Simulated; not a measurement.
# ZrSiRu (P-62m): lattice stability ahead of a resistivity run, part 4 of 4

The plan: relax ZrSiRu (P-62m), check its phonons, and, if the lattice is stable, compute its Eliashberg function and ρ(T).

DFT PBEsol, scalar-relativistic, plane waves, PAW; PAW set soft_1.

So far, highest frequency, solved or plainly interpolated (cm⁻¹): step 5 (phonons: q 1×1×2, k 3×3×4) 413. Also lowest on path (cm⁻¹): step 5 -63.8. The relaxed cell has a = 6.644, c = 3.669 Å (conventional setting).

## 8. Resistivity: scattering mesh 12×12×16

The next rung changes the scattering mesh, which samples the Fermi surface.

The input, input.yaml:

```yaml
crystal:
  lattice:
    - [6.6438686308, 0.0, 0.0]
    - [-3.3219343154, 5.7537590137, 0.0]
    - [0.0, 0.0, 3.6690638014]
  atoms:
    - { symbol: Zr, position: [0.5851980652, 0.0, 0.5] }
    - { symbol: Zr, position: [0.4148019348, 0.4148019348, 0.5] }
    - { symbol: Zr, position: [0.0, 0.5851980652, 0.5] }
    - { symbol: Si, position: [0.0, 0.0, 0.5] }
    - { symbol: Si, position: [0.3333333333, 0.6666666667, 0.0] }
    - { symbol: Si, position: [0.6666666667, 0.3333333333, 0.0] }
    - { symbol: Ru, position: [0.2441908921, 0.0, 0.0] }
    - { symbol: Ru, position: [0.7558091079, 0.7558091079, 0.0] }
    - { symbol: Ru, position: [0.0, 0.2441908921, 0.0] }
kpoints:
  mp_grid: { grid: [4, 4, 6] }
hamiltonian:
  xc: pbesol
  pseudopotentials: { kind: paw, paw: { folder: soft_1 }, xc_functional: pbe }
scf:
  occupations: { method: methfessel_paxton, width: 0.2 }
output:
  eigenvalues: true
phonons:
  method: dfpt
  qmesh: [1, 1, 2]
  temperatures: { t_max: 1000, t_step: 50 }
  qpath:
    path:
      - [[0.0, 0.0, 0.0], [0.5, 0.0, 0.0], [0.33333333, 0.33333333, 0.0], [0.0, 0.0, 0.0], [0.0, 0.0, 0.5], [0.5, 0.0, 0.5], [0.33333333, 0.33333333, 0.5], [0.0, 0.0, 0.5]]
      - [[0.5, 0.0, 0.5], [0.5, 0.0, 0.0]]
      - [[0.33333333, 0.33333333, 0.5], [0.33333333, 0.33333333, 0.0]]
    npoints: 10
  electrical_resistivity:
    mesh: [12, 12, 16]
    temperatures: [20.0, 50.0, 80.0, 100.0, 150.0, 200.0, 273.0, 300.0, 400.0, 500.0, 600.0, 800.0]
  superconductivity: { mesh: [12, 12, 16] }
```

Run with:

```
> dft run input.yaml --threads 8 --pin off --max-ram 20480MiB --backend cpu --events-out ev --progress --plain --runs-dir out
```

Output:

```text
[the first part of the log is left out]
  E_local      = -7110.744002  (includes V_loc(G=0)·N_el)
  E_nonlocal   = 1541.434305
  E_hartree    = 2537.906833
  E_xc         = -1146.380921
  E_vxc        = -1347.662705  (∫ρ·V_xc dr)
  E_paw        = -20544.985633  (= ΣΔE_a)
  E_vpaw       = -1154.468294  (= ΣTr[D̂ρ^β])
  E_aug_tail   = 0.001983  (compensation charges beyond the density's cutoff)
  E_ewald      = -9456.013483
  E_core_change = 1.351735  (= ΣΔE_core)
  E_smearing   = 0.009090  (= −TS)
  E_closure    = 0.000000  (closes the sum)
  Σ components = -31708.975926   (vs F -31708.975926, Δ=0.00e0)
--- Band table (eV; the first three rows and the last of 16) ---
  k-point 0: bands = ["-55.6286", "-55.6023", "-55.6023", "-31.8115", "-31.7831", "-31.7831", "-25.9132", "-25.7410", "-25.7410", "-25.6183", "-25.6183", "-25.5876", "-25.5843", "-25.5542", "-25.5542", "-10.1215", "-10.0093", "-10.0093", "-9.8960", "-9.8768", "-9.8559", "-9.8559", "-9.7679", "-9.7679", "6.4997", "8.1200", "9.1886", "11.7898", "11.7898", "12.1406", "12.2228", "12.2228", "12.6495", "13.3985", "13.3985", "13.4859", "14.2306", "14.2306", "14.2642", "14.4190", "14.4190", "14.9206", "14.9206", "15.2572", "15.2572", "16.6340", "17.0508", "17.0508", "17.1509", "17.3786", "17.4034", "17.9900", "17.9900", "18.6004", "18.6004", "19.1700", "19.3723", "19.7900"]
  k-point 1: bands = ["-55.6284", "-55.6021", "-55.6021", "-31.8095", "-31.7803", "-31.7803", "-25.9125", "-25.7416", "-25.7416", "-25.6177", "-25.6177", "-25.5923", "-25.5838", "-25.5597", "-25.5597", "-10.1139", "-10.0031", "-10.0031", "-9.9463", "-9.8960", "-9.8960", "-9.8745", "-9.7642", "-9.7642", "6.8318", "8.2733", "9.0259", "12.0456", "12.0456", "12.0511", "12.4704", "12.4704", "12.6036", "13.4932", "13.4932", "13.5837", "13.8068", "13.8068", "14.0782", "14.0782", "14.1486", "14.9129", "14.9129", "15.6859", "15.6902", "15.6902", "16.6999", "17.4725", "17.4725", "17.5274", "17.7405", "17.9007", "17.9007", "18.6140", "18.6140", "18.8067", "19.3322", "19.3322"]
  k-point 2: bands = ["-55.6280", "-55.6017", "-55.6017", "-31.8054", "-31.7747", "-31.7747", "-25.9112", "-25.7428", "-25.7428", "-25.6166", "-25.6166", "-25.6017", "-25.5828", "-25.5707", "-25.5707", "-10.0987", "-10.0451", "-9.9909", "-9.9909", "-9.9750", "-9.9750", "-9.8702", "-9.7568", "-9.7568", "7.6483", "8.6064", "8.7230", "11.8515", "12.1347", "12.4641", "12.4641", "12.5822", "12.5822", "13.2010", "13.2010", "13.7750", "13.9266", "14.1752", "14.1752", "14.2887", "14.2887", "14.8554", "14.8554", "15.0958", "15.9037", "15.9037", "16.0411", "16.9216", "17.2162", "17.2162", "17.5222", "18.3905", "18.3905", "18.5797", "18.5797", "18.9135", "18.9135", "19.0128"]
  k-point 15: bands = ["-55.6277", "-55.6015", "-55.6015", "-31.7926", "-31.7822", "-31.7725", "-25.9099", "-25.7429", "-25.7419", "-25.6184", "-25.6175", "-25.6104", "-25.5811", "-25.5747", "-25.5737", "-10.0632", "-10.0380", "-10.0332", "-10.0207", "-9.9821", "-9.9311", "-9.8891", "-9.8194", "-9.7830", "8.1820", "8.6624", "8.8381", "10.8611", "11.7765", "12.1094", "12.8696", "13.0650", "13.1090", "13.2010", "13.5723", "13.6960", "14.2396", "14.4784", "14.5025", "14.5324", "14.8840", "14.8858", "14.8976", "14.9714", "15.4048", "15.5810", "15.6489", "15.8510", "16.1957", "16.2703", "17.4445", "18.6573", "19.0072", "19.2811", "19.4789", "19.4973", "19.6048", "20.3171"]
--- Phonons (Γ-DFPT): 10 representative perturbations + reference (Σ response iterations 46) ---
  ASR residual: 8.690e-6 → 0.000e0 eV/Å²; symmetrization residual: 8.492e-7 eV/Å²
  ASR residual per site (eV/Å²): 7.47e-6 7.47e-6 7.47e-6 8.69e-6 7.81e-6 7.81e-6 5.53e-6 5.53e-6 5.53e-6
  Γ frequencies (cm⁻¹): 0.00 0.00 0.00 101.37 134.88 134.88 151.50 151.50 166.01 174.50 174.50 177.36 181.40 181.40 214.88 214.88 216.48 244.71 334.96 347.83 347.83 361.72 361.72 363.57 379.27 379.27 398.97
--- Phonons (arbitrary-q DFPT): 2 irreducible q on the 1×1×2 mesh ---
  q = [0.0000, 0.0000, 0.0000] (star 1, of the zone-centre solve; hermiticity 1.00e-7, symmetrization 1.56e-9): -0.00 -0.00 0.00 101.37 134.88 134.88 151.50 151.50 166.01 174.50 174.50 177.36 181.40 181.40 214.88 214.88 216.48 244.71 334.96 347.83 347.83 361.72 361.72 363.57 379.27 379.27 398.97
  q = [0.0000, 0.0000, -0.5000] (star 1, 10 solved perturbations in 268 linear systems a pass and spin channel, the states on 40 of 96 k-point pairs; hermiticity 1.06e-7, symmetrization 1.17e-9): 11.42 11.42 118.94 118.94 131.59 143.76 143.76 144.75 152.62 153.85 153.85 170.67 189.49 195.43 195.43 216.57 216.57 236.51 353.18 353.18 357.40 357.40 374.07 385.45 385.45 395.64 417.52
  sum rule: each row above includes the acoustic sum rule's correction from the zone centre's row sums; it moved no ω² by more than (0.29 cm⁻¹)²
  mesh force constants: q→R imaginary residual 0.00e0; ASR residual 8.690e-6 → 0.000e0 eV/Å²; symmetrization residual 1.243e-14 eV/Å²
  interpolated dispersion: 93 rows × 27 modes
  density of states and harmonic sums: on the 11×11×18 q-mesh, interpolated from the force constants of a 1×1×2 supercell (no non-analytic term)
  largest difference from the sums on the solved wave vectors: F 8.02e-2 eV, S 1.68e-4 and C_V 8.76e-5 eV/K
  zero-point energy: 0.377319 eV/cell   skipped modes (ω ≤ 0): 81, of them read as no rigid motion or as one in doubt: 78 (4.821e-1 modes/cell left out, lowest -67.95 cm⁻¹)   left out of the sums: 1.79e-2 of the cell's modes: C_V's classical limit lies that fraction below 3 k_B per atom; for a crystal, a wire or a layer, F and S can be off by more, and a phonons.interpolated_qmesh denser along its periods is the remedy for the sampling
Error: electrical resistivity: the mode of lowest frequency at the wavevector [0.0000, -0.5000, -0.5000] is imaginary, -68.59 cm⁻¹ (written negative): every mode at the wavevectors of the force constants' own supercell is real, and this one is interpolated between them; take force constants of more repeats (phonons.supercell, under dfpt phonons.qmesh), or, with a block electrical_resistivity or superconductivity, name a file of force constants under which the crystal is stable (phonons.electron_phonon_force_constants)
The harmonic force constants that this run solved are whole in <dir>
```

It took 2.4 min on 8 threads of Intel Xeon at 2.70GHz, shared host; peak memory 1.5 GiB.

The run ended with an error.

The program's message: “electrical resistivity: the mode of lowest frequency at the wavevector [0.0000, -0.5000, -0.5000] is imaginary, -68.59 cm⁻¹ (written negative): every mode at the wavevectors of the force constants' ow …”

The run stops because a mode is imaginary on the scattering mesh, where no scattering rate is defined; denser k meshes, other smearings and, between solved wavevectors, finer q meshes show whether the instability is real.

## 9. Results

```json
{
 "phonon run of the rows without a label of their own": "PBEsol, q 1×1×2, k 3×3×4",
 "softest mode on the q mesh": "53.4 cm⁻¹ at q = (0, 0, 0.5)",
 "highest frequency, solved or plainly interpolated": "413 cm⁻¹"
}
```

**Reading.** No coupling constant or resistivity was obtained: the scattering run stopped at an imaginary mode. The PAW files were made for PBE; under other functionals the run regenerates their frozen core.

[Logs are printed without paths, hosts, clocks, repeated set-up lines and the standing remarks that a program may print on its own settings, such as how far it seeks lower states.]

[Hosts, paths, dates, database ids (printed as entryN), source tags and the programs' standing remarks are cut or masked in the printed files.]
